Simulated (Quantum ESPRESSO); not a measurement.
# Plane-wave count, real-space grid and wave-function memory for a calculation of SiNi (Pnma)

Nickel monosilicide, a metal used for contacts to silicon transistors, has eight atoms in its orthorhombic Pnma cell. Before computing it in plane waves, and still more before building a larger cell for an interface, one wants to know how many reciprocal-lattice vectors the density needs, how fine a grid goes with them, and how much memory the wave functions take. The cell and the density cutoff settle the first two. The memory depends on the cell and the wave-function cutoff, but also on the numbers of states, k-points and spin channels, which are taken here from a finished run. The cell taken here is a strained one, about 4 % shorter along its first two vectors than the unstrained cell. It resembles a film squeezed in its plane, except that a free film would also lengthen along the third vector, which was not relaxed here.

| quantity | symbol | value | unit | origin |
| --- | --- | --- | --- | --- |
| volume of the cell | V | 89.2 | Å³ | from the cell |
| length of cell vector 1 | ∣a_1∣ | 4.966 | Å | from the cell |
| length of cell vector 2 | ∣a_2∣ | 3.205 | Å | from the cell |
| length of cell vector 3 | ∣a_3∣ | 5.605 | Å | from the cell |
| cutoff of the wave functions | E_c | 544.2 | eV | setting of the run |
| cutoff of the density | E_ρ | 3810 | eV | setting of the run |
| potentials | set | GBRV 1.5 PBE | – | setting of the run |
| states at each k-point | N_b | 57 | – | computed [1] |
| irreducible k-points | N_k | 170 | – | computed [1] |
| spin channels | N_s | 2 | – | setting of the run |
| hardware | host | Intel(R) Xeon(R) Processor @ 2.70GHz, 4 processes in 4 pools of k-points | – | computed [1] |

[1] Computed: Quantum ESPRESSO 7.5, DFT, PBE, plane waves with GBRV 1.5 PBE potentials, no spin-orbit coupling.

Constants: ħ^2/2m_0 = 3.81 eV Å².

Starting structures of one or more of the runs came from the Crystallography Open Database.

## Student's solution for the density (contains a mistake)

> The vectors with ħ²G²/2m₀ ≤ E fill a sphere, and each owns (2π)³/V of reciprocal space. The density is made from the wave functions, so it needs the same vectors as they do, and I use their cutoff:
>
> N_G = V(E_c/(ħ²/2m₀))^(3/2)/6π²
>
> N_G = 89.20 × (544.2/3.8100)^1.5/(6π²) = 2571
>
> The density needs 2571 vectors.

## Tutor's comments: a product of waves reaches further

The counting law is right, but the cutoff is wrong. A wave function times its conjugate contains the differences G − G′ of its vectors. These are up to twice as long as the longest G, so the density needs a cutoff of 4E_c even when nothing else is added to it.

The GBRV potentials are ultrasoft: they add augmentation charges near the nuclei, which vary more sharply than the products of the smooth waves. The ratio chosen here is therefore larger:

E_ρ/E_c = 3810 eV / 544.2 eV = 7.00

The student's 2571 is a sound answer to another question, the number of plane waves in one wave function. The memory would have come out right with it, so only the density could betray the slip.

## Vectors in the density sphere

The sphere has volume 4πG_ρ³/3. Divided by (2π)³/V, this gives

N_G = VG_ρ³/6π²

The radius follows from the density cutoff:

G_ρ = √(E_ρ/(ħ²/2m₀)) = √(3810 eV / 3.8100 eV Å²) = 31.623 Å⁻¹

VG_ρ³ = 89.20 Å³ × (31.623 Å⁻¹)³ = 2.821×10⁶

N_G = 2.821×10⁶/(6π²) = 47630

The units cancel, as they must in a count. For the wave functions the radius shrinks by the square root of the cutoff ratio, and the volume by its power 3/2:

N_pw = N_G/(E_ρ/E_c)^(3/2) = 47630/7.00^1.5 = 2570

At a general k-point the sphere is centred on −k. Its volume is the same, and the count varies only slightly from one k-point to the next.

## The box around the sphere

Every reciprocal-lattice vector obeys G·a_i = 2πm_i with integer m_i. Since G·a_i cannot exceed G_ρ|a_i|, the largest index is the integer part of G_ρ|a_i|/2π:

m₁: 31.623 × 4.966/(2π) = 24.99

m₂: 31.623 × 3.205/(2π) = 16.13

m₃: 31.623 × 5.605/(2π) = 28.21

The integer parts are 24, 16 and 28. Indices from −m_i to m_i need 2m_i + 1 points, here 49, 33 and 57. Fast Fourier transforms prefer lengths made of small primes, so each is raised to the next number with no prime factor above 5:

n₁ = 50, n₂ = 36, n₃ = 60

The points lie roughly 0.09 to 0.10 Å apart. The share of the grid filled by the sphere is

f = N_G/(n₁n₂n₃) = 47630/(50 × 36 × 60) = 0.441

A sphere that just fits in its box fills π/6 of it, about 0.52, and the raised grid lengths account for most of the difference. This is the check the student missed: 2571 vectors would fill only a few per cent of the same grid.

The first direction deserves care. Its 24.99 lies so close to 25 that stretching a₁ by one part in a thousand would require 51 points, raised to 54. PBE cell lengths commonly differ from measured ones by about a per cent, and strain changes them further, so two slightly different cells of one compound can receive different grids at the same cutoff.

## Memory of the wave functions

A complex number in double precision takes 16 bytes. For one k-point and one spin, the coefficients take

16N_pwN_b = 16 × 2570 × 57 = 2.344×10⁶ bytes

All k-points and both spins together need

M_ψ = 2.344×10⁶ × 170 × 2/2²⁰ = 760 MiB

The share of any one k-point is small; the total comes from 170 of them in two spin channels. A metal does need a dense mesh, but the way this run was started also counts. It began with opposite moments on the nickel atoms. These called for two spin channels and removed some of the crystal's symmetry operations, so that more k-points remained irreducible. The moments then vanished, and the run ended in a non-magnetic state. A calculation without spin could describe that state with one channel and, on the same mesh, fewer k-points. With as many states per k-point it would need less than 760/2 = 380 MiB. The 57 states are a choice too: the table lists them as computed, but they were set in the input.

M_ψ grows as E_c^(3/2), so a cutoff raised by 10 % costs about 15 % more memory. Raising E_ρ alone leaves M_ψ unchanged and adds only grid work, whereas raising E_c burdens every matrix operation as well.

| step | symbol | value | unit |
| --- | --- | --- | --- |
| ratio of the cutoffs | E_ρ/E_c | 7.00 | – |
| radius of the density sphere | G_ρ | 31.623 | 1/Å |
| vectors in the density sphere | N_G | 47630 | – |
| plane waves per k-point | N_pw | 2570 | – |
| largest index along vector 1, before rounding down | m_1 | 24.99 | – |
| grid points along vector 1 | n_1 | 50 | – |
| largest index along vector 2, before rounding down | m_2 | 16.13 | – |
| grid points along vector 2 | n_2 | 36 | – |
| largest index along vector 3, before rounding down | m_3 | 28.21 | – |
| grid points along vector 3 | n_3 | 60 | – |
| share of the grid that the density sphere fills | f | 0.441 | – |
| wave functions at all k-points and spins | M_ψ | 760 | MiB |

## Against the program's own counts

The reference is the Quantum ESPRESSO run with the same cell and cutoffs.

| quantity | this estimate | held against | unit | estimate less reference |
| --- | --- | --- | --- | --- |
| vectors of the density, against the program's count | 47630 | 47645 (a) | – | −15 (−0.0 %) |
| grid along vector 1, against the grid used | 50 | 50 (a) | – | 0 |
| grid along vector 2, against the grid used | 36 | 36 (a) | – | 0 |
| grid along vector 3, against the grid used | 60 | 60 (a) | – | 0 |
| wave functions, beside the peak memory of the run | 760 | 1300 (a) | MiB | −540 (−42 %) |

(a) Full calculation, as in [1].

The vector count agrees. In an orthorhombic lattice a general vector and its sign-changed partners have equal length, so points enter the sphere in groups of eight; the difference of 15 is about two such groups. The three grid lengths are identical. This confirms the geometry and the rounding rule, but does not show that the cutoffs are high enough for accurate energies.

The memory row sets unlike quantities side by side, so its 42 % is not an error of the estimate. The peak also includes grids, augmentation tables, mixing history and work arrays, and the four processes, each in its own pool of k-points, hold separate copies of much of this. That these fill the remaining 540 MiB is a conjecture. It presumes that the wave functions stayed in memory and not on disk, and that the peak is summed over the processes. If it belongs to a single process, only about a quarter of the wave functions could be part of it.

## Where these counts hold

- **Size:** The volume estimate needs a sphere holding many lattice points. For a very small cell or a low cutoff, the vectors should be enumerated one by one. In larger cells N_pw and N_b both grow as V, so the memory per k-point grows as V². At a fixed density of k-points their number falls as 1/V, and the total grows as V.
- **Cell shape:** The bound on m_i holds for skewed cells too, but the sphere then fills less of the grid.
- **Temperature and doping:** A high electronic temperature occupies more states, so a larger N_b must be set. A dopant in a supercell enlarges V and usually lowers the symmetry, so that a given mesh keeps more irreducible k-points.
- **Spin–orbit coupling:** Each state becomes a two-component spinor, and one set of twice as many states replaces the two spin channels. On the same k-points the memory doubles; compared with a calculation in a single spin channel, it is four times as large.

Measured cost: 8.4 min on 4 MPI ranks of Intel Xeon at 2.70GHz, shared host (Quantum ESPRESSO's pw.x, SCF, PBE, spin-polarised, SiNi, 8 atoms, k-mesh 8×8×8, cutoff 544.2 eV).
